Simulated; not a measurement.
## CaSe: B_T against temperature, fitted and tested on a withheld row

The database entry behind the starting cell differs from later determinations by our own check (0.1 to 0.3 % short, probably kX units), so it need not match the best structure at ambient conditions.

System: CaSe, 1 Ca and 1 Se in the cell, space group Fm-3m. Cell as run: a = 4.197, b = 4.197, c = 4.197 Å, angles 60.0, 60.0, 60.0°, 2 atoms. From the study “How CaSe (Fm-3m) expands on warming”.

Method: DFT r2SCAN, scalar-relativistic, plane waves, PAW. Settings shared by all rows: cutoff 580 eV, 8×8×8 k-mesh, fixed occupations, search for lower states off, menu sort level, 4×4×4 q-mesh, PAW set soft 2. The program's warnings: thermal expansion settings.

Quasi-harmonic; a, b, c are the run's own cell vectors.

The table, with one value held back:

```tsv
temperature (K)	B_T (GPa)
0	51.25
50	51.17
100	50.78
150	50.28
200	49.74
250	49.19
298.15	48.64
300	?
350	48.05
400	47.47
450	46.88
500	46.28
550	45.67
600	45.06
650	44.44
700	43.80
750	43.16
800	42.51
```

Choose a law, fit it, and give the withheld B_T (temperature = 300 K).

**Law.** Once most modes are excited, both the growth of the volume and the vibrations' own part of the curvature go almost in proportion to T, so B_T is close to a straight line. Only rows from 300 K up are used. In symbols, B_T = c0 + c1 τ, τ = T/100 K, with B_T in GPa.

**Fit.** Least squares on 10 rows: the means are 5.75 for τ and 45.332 for the value; the sums about the means are Sxx = 20.625 and Sxy = -25.39. So c1 = Sxy/Sxx = -1.231 and c0 = 45.332 − c1 × 5.75 = 52.4104.

```tsv
temperature (K)	τ	computed	fit	computed − fit
350	3.5	48.05	48.102	-0.052
400	4	47.47	47.486	-0.016
450	4.5	46.88	46.871	0.009
500	5	46.28	46.255	0.025
550	5.5	45.67	45.640	0.030
600	6	45.06	45.024	0.036
650	6.5	44.44	44.409	0.031
700	7	43.80	43.793	0.007
750	7.5	43.16	43.178	-0.018
800	8	42.51	42.562	-0.052
```

The modulus falls by 1.23 GPa for each 100 K, 2.5 % of its value at 300 K.

**Prediction.** At temperature = 300 K, τ = 3, so the law predicts 48.717 GPa. The computed value is 48.62 GPa, 0.097 below the prediction (0.2 % of it). The row lies beyond the fitted rows, so this is an extrapolation. The miss is 3.1 times the rms residual of the fit, 0.031.

Measured cost: 1.6 h on 4 threads of Arm Neoverse V1, shared host (DFPT phonons and thermal expansion, r2SCAN, CaSe, 2 atoms, k-mesh 8×8×8, cutoff 580 eV, q-mesh 4×4×4).

[Logs are printed without paths, hosts, clocks, repeated set-up lines and the standing remarks that a program may print on its own settings, such as how far it seeks lower states.]

[Hosts, paths, dates, database ids (printed as entryN), source tags and the programs' standing remarks are cut or masked in the printed files.]

[A step with changed settings may run another functional than the one named; its input shows which.]

[Pressures of single members of a volume series are the stress at the run's cutoff; with an incomplete basis they can lie off −dE/dV of the same runs, and they are not shown converged.]
